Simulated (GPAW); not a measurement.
# How the form of the self-energy moves the gap of YPO4 (I4_1/amd)

Aim: compare treatments of exchange, screening and correlation for the gap of YPO4 (I4_1/amd).

Main program and level: GPAW 26.7.0; LDA and many-body steps on it, plane waves.

The database entry behind the starting cell differs from later determinations by our own check (impure mineral, about 0.2 % long), so it need not match the best structure at ambient conditions.

### Step 1. Set-up

The structure is tetragonal, space group I4_1/amd (No. 141). Conventional cell: a = 6.895 Å, b = 6.895 Å, c = 6.028 Å, α = 90.00°, β = 90.00°, γ = 90.00°. Y has 8 O at 2.31 to 2.38 Å nearest. Nearest to P lie 4 O at 1.54 Å. O has 1 P at 1.54 Å and 2 Y at 2.31 to 2.38 Å nearest. Farther neighbours and most contacts between anions are not listed.

As a file:

```xyz
12
Lattice="-3.4474 3.4474 3.0138 3.4474 -3.4474 3.0138 3.4473 3.4473 -3.0138" Properties=species:S:1:pos:R:3 pbc="T T T"
Y     0.0000    3.4473    1.5069
Y     0.0000    0.0000    0.0000
P     0.0000    0.0000    3.0138
P     3.4474    0.0000    1.5069
O     3.4474    2.2428   -0.9596
O     4.6519    0.0000    0.5473
O     0.0000    1.2045    2.0542
O     2.2428    0.0000    0.5473
O     3.4474    1.2045    2.4665
O     1.2045    0.0000    3.9734
O     3.4474   -1.2045    2.4665
O     2.2428    3.4473    0.9596
```

The cell and positions come from the Crystallography Open Database and are kept as given unless a step says otherwise.

### Step 2. Empty states on the mesh, 4×4×4 mesh, 180 bands

This step: GPAW 26.7.0; DFT, LDA, plane waves, PAW.

The sums over transitions need many empty states on a uniform mesh; this step solves for them.

Contents of run.py:

```python
import json
import numpy as np
from gpaw.mpi import world
from gpaw import GPAW

calc = GPAW('gs.gpw').fixed_density(kpts={'size': (4, 4, 4), 'gamma': True},
    nbands=210,
    convergence={'bands': 180},
    txt='nscf.txt')
calc.write('full.gpw', mode='all')
res = {}
kpts = calc.get_ibz_k_points()
res['kpts'] = kpts
res['eigenvalues'] = [calc.get_eigenvalues(kpt=k) for k in range(len(kpts))]
res['n_electrons'] = calc.get_number_of_electrons()

if world.rank == 0:
    with open('result.json', 'w') as f:
        json.dump(res, f, default=lambda x: x.tolist())
```

Run with:

```bash
$ mpirun -n 4 gpaw python run.py
```

Numbers of over 12 decimals in the logs are rounded to 6 here.

Log:

```text
Diagonalizing LCAO Hamiltonian
Converting LCAO to pw mode
convergence criteria:
- Maximum integral of absolute [eigenst]ate change: 4e-08 eV^2 / valence electron
maximum number of iterations: 100

SCF iterations
|iter     |     time |      energy | eigst |  dens |
|iter:   1|  |             | +3.81 |       |
|iter:   2|  |             | +2.60 |       |
|iter:   3|  |             | +1.47 |       |
[...]
|iter:  12|  |             | -6.97 |       |
|iter:  13|  |             | -7.32 |       |
|iter:  14|  |             | -7.94c|       |
SCF steps: 14
  __  _  _
 | _ |_)|_||  |
 |__||  | ||/\| - 26.7.0

Input parameters:
  mode=PW(ecut=600.0),
  convergence={'bands': 180},
  gpts=array([35, 35, 35]),
  kpts=MonkhorstPack(size=(4, 4, 4), gamma=True),
  maxiter=100,
  nbands=210,
  occupations=Occupations(name='fermi-dirac', width=0.001, fixmagmom=False),
  parallel={},
  xc=XC(name='LDA')
# Writing to full.gpw (mode='all')
  [... matrices ...]

timing:  # [seconds]
  Total: 0.112  # ━━━━━━━━━━━━━━━━━━━━━━━━━━━━━━━━━━━━━━━━━━━━━━━━━━━━━━━━━━━
```

The job ended after 2.3 min (4 MPI ranks of Arm Neoverse V2, shared host; peak memory 1.5 GiB; 9.3 min of CPU time).

This step gave:

```yaml
gap: 5.826 eV
k_of_the_valence_top: 0, 0, 0
k_of_the_conduction_bottom: 0.25, -0.25, 0
least_direct_gap: 6.013 eV
k_points_computed: 13
lowest_point_of_the_top_converged_band_above_the_valence_top: 49.67 eV
```

On this mesh the gap is 5.826 eV.

### Step 3. G0W0, Godby-Needs plasmon pole

G0W0 replaces the xc potential by the self-energy, built once from these orbitals. Only a window of levels is corrected, while the sums run over the empty bands that the input names.

This step: G0W0 with a vertex from the rALDA kernel on LDA, plane waves, PAW.

Contents of run.py:

```python
import json
import numpy as np
from gpaw.mpi import world
from gpaw.response.g0w0 import G0W0

gw = G0W0('full.gpw',
    filename='gw',
    kpts=[0, 1],
    bands=(38, 42),
    ecut=65,
    nbands=170,
    integrate_gamma='WS',
    ppa=True,
    xc='rALDA',
    fxc_mode=None,
    fxc_modes=['GWP', 'GWS', 'GWG'],
    do_GW_too=True)
gw.calculate()
res = {mode: {k: v for k, v in r.items() if k != 'sigma_eskwn'}
       for mode, r in gw.all_results.items()}

if world.rank == 0:
    with open('result.json', 'w') as f:
        json.dump(res, f, default=lambda x: x.tolist())
```

Run with:

```bash
$ mpirun -n 4 gpaw python run.py
```

Log:

```text
Using integrator: PointIntegrator
FrequencyGridDescriptor(from 0.000+0.000j to 0.000+27.211j eV, 2 points)
Nonperiodic BCs:  [False False False]
Using integrator: PointIntegrator
FrequencyGridDescriptor(from 0.000+0.000j to 0.000+27.211j eV, 2 points)
Nonperiodic BCs:  [False False False]
  ___  _ _ _
 |   || | | |
 | | || | | |
 |__ ||_____|
 |___|

BZ k-points: Symmetries present (total): 8

  [... matrices ...]
64 k-points: 4 x 4 x 4 Monkhorst-Pack grid + [1/8,1/8,1/8]
13 k-points in the irreducible part of the Brillouin zone
       k-points in crystal coordinates                weights
   0:     0.00000000    0.00000000    0.00000000          1/64
   1:     0.25000000   -0.25000000    0.00000000          4/64
   2:     0.25000000   -0.25000000    0.25000000          4/64
   3:     0.25000000    0.00000000    0.00000000          8/64
   4:     0.25000000    0.25000000   -0.25000000          2/64
   5:     0.25000000    0.25000000    0.25000000          2/64
   6:     0.50000000    0.00000000    0.25000000          8/64
   7:     0.50000000    0.00000000    0.50000000          4/64
   8:     0.50000000    0.25000000    0.25000000         16/64
   9:     0.50000000    0.25000000    0.50000000          8/64
          ...
  12:     0.50000000    0.50000000    0.50000000          1/64

Distributing spins, k-points and bands (1 x 2 x 4) over 4 processes
Number of blocks: 1

Quasi particle states:
k-points (IBZ indices): [0, 1]
Band range: (38, 42)
  [... matrices ...]
Computational parameters:
Plane wave cut-off: 65 eV
Number of bands: 170
Coulomb cutoff: None
Broadening: 0.1 eV

fxc modes: GW, GWG, GWP, GWS
Kernel: rALDA
Using Godby-Needs plasmon-pole approximation:
  Fitting energy: i*E0, E0 = 1.000 Hartree
Summing all q:

Calculating screened Coulomb potential
No Coulomb truncation
FrequencyGridDescriptor(from 0.000+0.000j to 0.000+27.211j eV, 2 points)
Removing empty qpoint cache files...

Calculating chi0 body with:
    Ground state adapter containing:
    Number of spins: 1
    Number of kpoints: 64
    Number of irreducible kpoints: 13
    Number of completely occupied states: 40
    Number of partially occupied states: 40
    Occupied states memory: 26.168823 M / cpu

    Linear response parametrization:
    q_c: [0.0, 0.0, 0.0]
    Number of frequency points: 2
    Planewave cutoff: 65.0
    Number of bands: 170
    Number of planewaves: 167
    Broadening (eta): 1e-06
    comm.size: 4
    kncomm.size: 4
    blockcomm.size: 1

    Memory estimate of potentially large arrays:
        chi0_wGG: 0.851105 M / cpu
Integrating chi0 body.

Symmetries of q_c:
    Direct symmetries (Uq -> q): 8
    Indirect symmetries (TUq -> q): 8
In total 16 allowed symmetries.

  [... matrices ...]
13 groups of equivalent kpoints. 79.6875% reduction.

Integral kind: response function
Integrating chi0 head and wings.

Symmetries of q_c:
    Direct symmetries (Uq -> q): 8
    Indirect symmetries (TUq -> q): 8
In total 16 allowed symmetries.

  [... matrices ...]
13 groups of equivalent kpoints. 79.6875% reduction.

Integral kind: response function wings
Calculating rALDA kernel at 65.0 eV cutoff
q point 0 complete
q point 1 complete
q point 2 complete
q point 3 complete
q point 4 complete
q point 5 complete
[...]
q point 10 complete
q point 11 complete
q point 12 complete

Calculating chi0 body with:
[... the further q-points ...]

Results:
f:      Occupation numbers
eps:     KS-eigenvalues [eV]
vxc:     KS vxc [eV]
exx:     Exact exchange [eV]
sigma:   Self-energies [eV]
dsigma:  Self-energy derivatives
Z:       Renormalization factors
qp:      QP-energies [eV]

k-point 0 (0): (0.000, 0.000, 0.000)                GWP
band       f     eps     vxc     exx   sigma  dsigma       Z      qp
                                                                  GWP
  38   1.000   3.620 -20.502 -26.101   4.874  -0.255   0.797   3.043
  39   1.000   4.130 -21.081 -26.549   4.880  -0.254   0.798   3.661
  40   0.000  10.159 -15.196  -9.591  -3.679  -0.175   0.851  11.799
  41   0.000  10.174 -15.553  -9.196  -3.665  -0.183   0.845  12.450
                                                                  GWS
  38   1.000   3.620 -20.502 -26.101   4.499  -0.220   0.819   2.719
  39   1.000   4.130 -21.081 -26.549   4.478  -0.219   0.820   3.318
[...]
GWG
[...]
GW
[...]
k-point 1 (1): (0.250, -0.250, 0.000)                GWP
band       f     eps     vxc     exx   sigma  dsigma       Z      qp
                                                                  GWP
[...]
GWS
[...]
GWG
[...]
GW
[...]
39   1.000   3.943 -20.756 -26.249   4.613  -0.235   0.810   3.230
  40   0.000   9.956 -14.905  -8.620  -3.627  -0.169   0.855  12.229
  41   0.000  10.529 -15.498  -9.005  -3.778  -0.170   0.854  12.848
```

The job ended after 18 min (4 MPI ranks; peak memory 12 GiB; 73 min of CPU time).

This step gave:

```
gap with the vertex in the polarisability    : 8.139 eV
gap with the vertex in the self-energy       : 8.873 eV
gap with the vertex in both                  : 8.600 eV
G0W0 gap on the points computed              : 8.443 eV
least direct G0W0 gap on the computed points : 8.443 eV
Z at the valence top                         : 0.8095
Z at the conduction bottom                   : 0.8576
starting gap on the mesh                     : 5.826 eV
k of the valence top                         : 0, 0, 0
k of the conduction bottom                   : 0, 0, 0
```

The gap on the mesh goes from 5.83 eV to 8.44 eV, a correction of +2.62 eV.

### Step 4. G0W0 with rALDA vertex

run.py, as its differences from that of step 3:

```diff
@@ -9,4 +9,4 @@
     bands=(38, 42),
-    ecut=65,
-    nbands=170,
+    ecut=39,
+    nbands=79,
     integrate_gamma='WS',
@@ -14,5 +14,3 @@
     xc='rALDA',
-    fxc_mode=None,
-    fxc_modes=['GWP', 'GWS', 'GWG'],
-    do_GW_too=True)
+    fxc_mode='GWG')
 gw.calculate()
```

Run with:

```bash
$ mpirun -n 4 gpaw python run.py
```

Log:

```text
Using integrator: PointIntegrator
FrequencyGridDescriptor(from 0.000+0.000j to 0.000+27.211j eV, 2 points)
Nonperiodic BCs:  [False False False]
Using integrator: PointIntegrator
FrequencyGridDescriptor(from 0.000+0.000j to 0.000+27.211j eV, 2 points)
Nonperiodic BCs:  [False False False]
  ___  _ _ _
 |   || | | |
 | | || | | |
 |__ ||_____|
 |___|

BZ k-points: Symmetries present (total): 8

  [... matrices ...]
64 k-points: 4 x 4 x 4 Monkhorst-Pack grid + [1/8,1/8,1/8]
13 k-points in the irreducible part of the Brillouin zone
       k-points in crystal coordinates                weights
   0:     0.00000000    0.00000000    0.00000000          1/64
   1:     0.25000000   -0.25000000    0.00000000          4/64
   2:     0.25000000   -0.25000000    0.25000000          4/64
[...]
9:     0.50000000    0.25000000    0.50000000          8/64
          ...
  12:     0.50000000    0.50000000    0.50000000          1/64

Distributing spins, k-points and bands (1 x 2 x 4) over 4 processes
Number of blocks: 1

Quasi particle states:
k-points (IBZ indices): [0, 1]
Band range: (38, 42)
  [... matrices ...]
Computational parameters:
Plane wave cut-off: 39 eV
Number of bands: 79
Coulomb cutoff: None
Broadening: 0.1 eV

fxc modes: GWG
Kernel: rALDA
Using Godby-Needs plasmon-pole approximation:
  Fitting energy: i*E0, E0 = 1.000 Hartree
Summing all q:

Calculating screened Coulomb potential
No Coulomb truncation
FrequencyGridDescriptor(from 0.000+0.000j to 0.000+27.211j eV, 2 points)
Removing empty qpoint cache files...

Calculating chi0 body with:
    Ground state adapter containing:
    Number of spins: 1
    Number of kpoints: 64
    Number of irreducible kpoints: 13
    Number of completely occupied states: 40
    Number of partially occupied states: 40
    Occupied states memory: 26.168823 M / cpu

    Linear response parametrization:
    q_c: [0.0, 0.0, 0.0]
    Number of frequency points: 2
    Planewave cutoff: 39.0
    Number of bands: 79
    Number of planewaves: 71
    Broadening (eta): 1e-06
    comm.size: 4
    kncomm.size: 4
    blockcomm.size: 1

    Memory estimate of potentially large arrays:
        chi0_wGG: 0.153839 M / cpu
Integrating chi0 body.

Symmetries of q_c:
    Direct symmetries (Uq -> q): 8
    Indirect symmetries (TUq -> q): 8
In total 16 allowed symmetries.

  [... matrices ...]
13 groups of equivalent kpoints. 79.6875% reduction.

Integral kind: response function
Integrating chi0 head and wings.

Symmetries of q_c:
    Direct symmetries (Uq -> q): 8
    Indirect symmetries (TUq -> q): 8
In total 16 allowed symmetries.

  [... matrices ...]
13 groups of equivalent kpoints. 79.6875% reduction.

Integral kind: response function wings
Calculating rALDA kernel at 39.0 eV cutoff
q point 0 complete
q point 1 complete
q point 2 complete
[...]
q point 11 complete
q point 12 complete

Calculating chi0 body with:
[... the further q-points ...]

Results:
f:      Occupation numbers
eps:     KS-eigenvalues [eV]
vxc:     KS vxc [eV]
exx:     Exact exchange [eV]
sigma:   Self-energies [eV]
dsigma:  Self-energy derivatives
Z:       Renormalization factors
qp:      QP-energies [eV]

k-point 0 (0): (0.000, 0.000, 0.000)                GWG
band       f     eps     vxc     exx   sigma  dsigma       Z      qp
                                                                  GWG
  38   1.000   3.620 -20.502 -26.101   4.476  -0.233   0.811   2.710
  39   1.000   4.130 -21.081 -26.549   4.442  -0.230   0.813   3.295
  40   0.000  10.159 -15.196  -9.591  -2.862  -0.152   0.868  12.541
[...]
k-point 1 (1): (0.250, -0.250, 0.000)                GWG
band       f     eps     vxc     exx   sigma  dsigma       Z      qp
                                                                  GWG
[...]
40   0.000   9.956 -14.905  -8.620  -2.926  -0.158   0.864  12.857
  41   0.000  10.529 -15.498  -9.005  -3.042  -0.159   0.862  13.505
```

The job ended after 4.5 min (4 MPI ranks; peak memory 6.2 GiB).

Numbers from this step:

```
quasiparticle gap on the points computed              : 9.246 eV
least direct quasiparticle gap on the computed points : 9.246 eV
Z at the valence top                                  : 0.8130
Z at the conduction bottom                            : 0.8680
starting gap on the mesh                              : 5.826 eV
k of the valence top                                  : 0, 0, 0
k of the conduction bottom                            : 0, 0, 0
```

Against G0W0 in GPAW (4×4×4 mesh, 170 bands, screening to 65 eV, Godby-Needs plasmon pole), the gap moves by +0.802 eV.

### Step 5. Side by side

Times are wall times on 4 MPI ranks of Arm Neoverse V2, shared host, good to a factor of about two.

| run | mesh | bands | screening cutoff (eV) | DFT gap (eV) | gap on the mesh (eV) | direct (eV) | time |
| --- | --- | --- | --- | --- | --- | --- | --- |
| G0W0, Godby-Needs plasmon pole | 4×4×4 | 170 | 65 | 5.826 | 8.443 | 8.443 | 18 min |
| G0W0 with rALDA vertex | 4×4×4 | 79 | 39 | 5.826 | 9.246 | 9.246 | 4.5 min |

### Step 6. Outcome

| Property | Result |
| --- | --- |
| G0W0, Godby-Needs plasmon pole | 8.443 eV |
| G0W0 with rALDA vertex | 9.246 eV |
| known limits | not at the basis limit; no spin-orbit coupling |

G0W0 with rALDA vertex: +0.802 eV against G0W0, Godby-Needs plasmon pole, at other bands or cutoff, so not like for like. With the rALDA kernel as a vertex the gap is 8.14 eV (in the polarisability), 8.87 eV (in the self-energy) and 8.60 eV (in both), against 8.44 eV without. Bands and cutoff are finite, so the gap is not at the basis limit. The miss can reach some tenths of an eV and take either sign; the mesh is an error of its own. These stock PAW sets were not made for GW. In the G0W0 runs levels were corrected at 2 k points alone, so a gap called «on the mesh» is the least over those, and an edge elsewhere would be missed. Mesh or cutoff lie under what a gap needs, so these runs test behaviour and cost; their gaps are not to be quoted. The many-body steps are scalar-relativistic: spin-orbit coupling is not in them.

[Paths, hosts, dates, memory and timing lines, banners, echoed tables and standing remarks are left out of the program output.]

[Logs are printed without paths, hosts, clocks, repeated set-up lines and the standing remarks that a program may print on its own settings, such as how far it seeks lower states.]

[Runs of the session that timed out or met a known fault of the program may be left out.]

[Hosts, paths, dates, database ids (printed as entryN), source tags and the programs' standing remarks are cut or masked in the printed files.]
